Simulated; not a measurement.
# Collinear magnetic orders of CrI2, part 2 of 2

A self-consistent run ends on one state, which hangs on the start. Several orders of CrI2 are therefore started and their energies compared.

Plane-wave spin-polarised DFT; first run at PBEsol with U = 3.5 eV on Cr d; each input names its own settings.

So far, largest site moment (μB): step 2 (order 1, typed as ferro ++) 3.77; step 3 (order 2, typed as antiferro q=(0,1/2,0) +−+−) 3.75; step 4 (run 3 (antiferro q=(1/2,1/2,0) +−+−)) 3.77.

In doubt: couplings from runs with rigid moments are approximate, which bears on exchange couplings and what follows from them.

**5. Start 4: ferro ++**

Level of this step: PBEsol with U = 3.5 eV on Cr d; plane-wave spin-polarised DFT, collinear, default PAW files, self-consistent single point.

An open shell under U can end in several orbital states, so this order is run again from the occupation matrices of the lowest run so far.

input.yaml

```yaml
crystal:
  lattice:
    - [1.975581, -4.020933, 0.0]
    - [1.975581, 4.020933, 0.0]
    - [0.0, 0.0, 14.657472]
  atoms:
    - { symbol: Cr, position: [0.795347, 0.204653, 0.123586], spin: 3.0 }
    - { symbol: Cr, position: [0.204653, 0.795347, 0.623586], spin: 3.0 }
    - { symbol: I, position: [0.208901, 0.791099, 0.243408] }
    - { symbol: I, position: [0.791099, 0.208901, 0.743408] }
    - { symbol: I, position: [0.586805, 0.413195, 0.512006] }
    - { symbol: I, position: [0.413195, 0.586805, 0.012006] }
magnetization:
  spin_polarized: true
kpoints:
  mp_grid: { grid: [10, 10, 2] }
hamiltonian:
  xc: pbesol
  hubbard:
    occupation_matrices:
      a0_more:
        matrix:
          - [0.9941, 0.0, 0.0019, -0.0006, 0.0]
          - [0.0, 0.5647, 0.0, 0.0, 0.2069]
          - [0.0019, 0.0, 0.9901, 0.005, 0.0]
          - [-0.0006, 0.0, 0.005, 0.9893, 0.0]
          - [0.0, 0.2069, 0.0, 0.0, 0.8964]
      a0_less:
        matrix:
          - [0.0313, 0.0, -0.0043, -0.0032, 0.0]
          - [0.0, 0.1467, 0.0, 0.0, -0.0569]
          - [-0.0043, 0.0, 0.0368, -0.0066, 0.0]
          - [-0.0032, 0.0, -0.0066, 0.0396, 0.0]
          - [0.0, -0.0569, 0.0, 0.0, 0.0566]
      a1_more:
        matrix:
          - [0.9941, 0.0, -0.0019, -0.0006, 0.0]
          - [0.0, 0.5647, 0.0, 0.0, -0.2069]
          - [-0.0019, 0.0, 0.9901, -0.005, 0.0]
          - [-0.0006, 0.0, -0.005, 0.9893, 0.0]
          - [0.0, -0.2069, 0.0, 0.0, 0.8964]
      a1_less:
        matrix:
          - [0.0313, 0.0, 0.0043, -0.0032, 0.0]
          - [0.0, 0.1467, 0.0, 0.0, 0.0569]
          - [0.0043, 0.0, 0.0368, 0.0066, 0.0]
          - [-0.0032, 0.0, 0.0066, 0.0396, 0.0]
          - [0.0, 0.0569, 0.0, 0.0, 0.0566]
    sites:
      - { site: 0, l: d, u_eff: 3.5, starting_ns: [{ spin: up, occupation_matrix: a0_more }, { spin: down, occupation_matrix: a0_less }] }
      - { site: 1, l: d, u_eff: 3.5, starting_ns: [{ spin: up, occupation_matrix: a1_more }, { spin: down, occupation_matrix: a1_less }] }
    projectors: ortho-atomic
scf:
  occupations: { method: fermi_dirac, width: 0.05 }
  lower_state_search: "off"
checkpoint:
  write: ground.run
  compress: false
  write_wavefunctions: false
  write_every: 100000
```

On the command line:

```console
dft run input.yaml --threads 4 --pin off --max-ram 15360MiB --backend cpu --events-out ev --progress --plain --runs-dir out
```

Numbers of over 12 decimals in the logs are rounded to 6 here.

Log:

```text
[...]
Crystal: 6 atoms, lattice volume = 232.869 Å³
Basis set: ecut = 420 eV, 4587 PW (Γ)
Bands: 62, of which v1, the nominal top of the filled ones, is band 48 counted from 1 (47 counted from 0)
Symmetry: 4 space group operations
[...]
k-points: 62 of 200
[...]
Starting moments: Σ|m| = 6 μB on 2 of 6 sites
[...]
Free energy (F): -36426.354832 eV
[...]
Internal energy: -36426.354831 eV  (E = F + TS)
E sigma→0 (E₀):  -36426.354831 eV
Entropy (-TS):   -0.000001 eV (-0.000 meV/atom)
Fermi energy:    5.151036 eV
[...]
--- Specified on-site occupations, and those of the state reported ---
  electrons in the specified blocks: 9.4912 specified, 9.4873 found
[...]
Occupation matrices written to <dir>
[key lines of the parts left out:]
SCF converged after 14 iterations
Magnetization: 8.0000 μB (52.0000 up, 44.0000 down)
```

The job ended after 64 s (4 threads of Arm Neoverse V1, shared host; peak memory 1.6 GiB).

The run ends ferromagnetic, with moments up to 3.77 μB.

It ends on the same state as the earlier run of this order.

**6. Order 5, typed as antiferro q=(0,1/2,0) +−+−**

An open shell under U can end in several orbital states, so this order is run again from the occupation matrices of the lowest run so far.

input.yaml, as its differences from that of step 5:

```diff
@@ -3,11 +3,17 @@
     - [1.975581, -4.020933, 0.0]
-    - [1.975581, 4.020933, 0.0]
+    - [3.951162, 8.041866, 0.0]
     - [0.0, 0.0, 14.657472]
   atoms:
-    - { symbol: Cr, position: [0.795347, 0.204653, 0.123586], spin: 3.0 }
-    - { symbol: Cr, position: [0.204653, 0.795347, 0.623586], spin: 3.0 }
-    - { symbol: I, position: [0.208901, 0.791099, 0.243408] }
-    - { symbol: I, position: [0.791099, 0.208901, 0.743408] }
-    - { symbol: I, position: [0.586805, 0.413195, 0.512006] }
-    - { symbol: I, position: [0.413195, 0.586805, 0.012006] }
+    - { symbol: Cr, position: [0.795347, 0.1023265, 0.123586], spin: 3.0 }
+    - { symbol: Cr, position: [0.795347, 0.6023265, 0.123586], spin: -3.0 }
+    - { symbol: Cr, position: [0.204653, 0.3976735, 0.623586], spin: 3.0 }
+    - { symbol: Cr, position: [0.204653, 0.8976735, 0.623586], spin: -3.0 }
+    - { symbol: I, position: [0.208901, 0.3955495, 0.243408] }
+    - { symbol: I, position: [0.208901, 0.8955495, 0.243408] }
+    - { symbol: I, position: [0.791099, 0.1044505, 0.743408] }
+    - { symbol: I, position: [0.791099, 0.6044505, 0.743408] }
+    - { symbol: I, position: [0.586805, 0.2065975, 0.512006] }
+    - { symbol: I, position: [0.586805, 0.7065975, 0.512006] }
+    - { symbol: I, position: [0.413195, 0.2934025, 0.012006] }
+    - { symbol: I, position: [0.413195, 0.7934025, 0.012006] }
 magnetization:
@@ -15,3 +21,3 @@
 kpoints:
-  mp_grid: { grid: [10, 10, 2] }
+  mp_grid: { grid: [10, 5, 2] }
 hamiltonian:
@@ -50,3 +56,5 @@
       - { site: 0, l: d, u_eff: 3.5, starting_ns: [{ spin: up, occupation_matrix: a0_more }, { spin: down, occupation_matrix: a0_less }] }
-      - { site: 1, l: d, u_eff: 3.5, starting_ns: [{ spin: up, occupation_matrix: a1_more }, { spin: down, occupation_matrix: a1_less }] }
+      - { site: 1, l: d, u_eff: 3.5, starting_ns: [{ spin: up, occupation_matrix: a0_less }, { spin: down, occupation_matrix: a0_more }] }
+      - { site: 2, l: d, u_eff: 3.5, starting_ns: [{ spin: up, occupation_matrix: a1_more }, { spin: down, occupation_matrix: a1_less }] }
+      - { site: 3, l: d, u_eff: 3.5, starting_ns: [{ spin: up, occupation_matrix: a1_less }, { spin: down, occupation_matrix: a1_more }] }
     projectors: ortho-atomic
```

Log:

```text
[...]
Crystal: 12 atoms, lattice volume = 465.737 Å³
Basis set: ecut = 420 eV, 9115 PW (Γ)
Bands: 123, of which v1, the nominal top of the filled ones, is band 96 counted from 1 (95 counted from 0)
Symmetry: 2 space group operations
[...]
k-points: 52 of 100
[...]
Starting moments: Σ|m| = 12 μB on 4 of 12 sites
[...]
Free energy (F): -72852.666453 eV
[...]
Internal energy: -72852.666453 eV  (E = F + TS)
E sigma→0 (E₀):  -72852.666453 eV
Entropy (-TS):   -0.000000 eV (-0.000 meV/atom)
Fermi energy:    5.044383 eV
[...]
--- Specified on-site occupations, and those of the state reported ---
  electrons in the specified blocks: 18.9824 specified, 18.9836 found
[...]
Occupation matrices written to <dir>
[key lines of the parts left out:]
SCF converged after 13 iterations
Magnetization: 0.0000 μB (96.0000 up, 96.0000 down)
```

Wall time 2 min (4 threads); peak memory 4.2 GiB; 7.7 min of CPU time.

The run ends antiferromagnetic, with moments up to 3.75 μB, 3.60 meV an atom above the first run in free energy.

It ends on the same state as the earlier run of this order.

**7. The states side by side**

Lowest of the starts tried; no proof of the ground state. Ranking, by row:

```tsv
typed order	final state	order kept	energy over the lowest (meV an atom)	energy (meV a magnetic atom)	largest moment (μB)	net moment (μB a cell)	atoms
antiferro q=(1/2,1/2,0) +-+-	antiferromagnetic	yes	0	0	3.769	0	12
ferro ++	ferromagnetic	yes	1.377	4.132	3.772	8	6
antiferro q=(0,1/2,0) +-+-	antiferromagnetic	yes	4.978	14.94	3.754	0	12
```

**8. Against a Heisenberg model**

Couplings from a run on the lowest state (rigid moments), the nearest shells, then any above a tenth of the largest J:

```tsv
pair	distance (Å)	mean J (meV)	range within the shell (meV)
Cr–Cr	3.95	2.23	0
Cr–Cr	4.48	-0.538	0
Cr–Cr	7.16	0.0377	0
Cr–Cr	7.63	0.00962	0
Cr–Cr	7.90	-1.04	0
Cr–Cr	8.03	4.4e-4	0.025
Cr–Cr	8.73	-0.00212	0
Cr–Cr	8.95	0.0336	0.049
```

With E = −Σ J e·e over ordered pairs, summed pair by pair out to 11.85 Å, the orders cost (meV a magnetic atom):

```tsv
typed order	self-consistent	from the couplings
antiferro q=(1/2,1/2,0) +-+-	0.0	0.0
ferro ++	4.1	4.1
antiferro q=(0,1/2,0) +-+-	14.9	11.1
```

**9. Results**

| Item | Value |
| --- | --- |
| lowest state found | antiferromagnetic (typed antiferro q=(1/2,1/2,0) +−+−) |
| largest site moment in that state | 3.77 μB |
| net moment a cell in that state | 0 μB |
| next state | ferromagnetic, 4.13 meV a magnetic atom higher |

What this shows: Of the runs that finished, the antiferromagnetic state from the start «antiferro q=(1/2,1/2,0) +−+−» lies lowest, with moments up to 3.77 μB, 4.1 meV a magnetic atom below the next, a ferromagnetic state. The moments on Cr change by no more than 1 % between the orders, so they keep their size. A coupling run on the lowest state with moments reads a negative rotation (-1.7 meV a cell at q = (0.00, 0.10, 0.00) of its cell, a point of a coarse mesh), so another order, collinear or not, may lie lower; for orders in the ranking the self-consistent energies outweigh this reading. The couplings rank the orders as the self-consistent runs do; the largest miss is 3.86 meV, on an order at 14.9 meV.

What this leaves open: Only 3 distinct collinear end states were compared; further patterns, canted and longer-period orders are not in the ranking. The cell is a computed entry of a database, at its computed volume; whether it is the phase that this substance takes at low temperature was not checked, so the results belong to this structure alone. The program's own search for lower states was off in the run that this rests on.

[Logs and program files are shortened in this print: banners, set-up blocks, solver, clock and traceback lines can be left out without a mark of their own.]

[Logs are printed without paths, hosts, clocks, repeated set-up lines and the standing remarks that a program may print on its own settings, such as how far it seeks lower states.]

[Hosts, paths, dates, database ids (printed as entryN), source tags and the programs' standing remarks are cut or masked in the printed files.]

[Where a cell is said to come from a database of computed structures, the database is the Materials Project.]
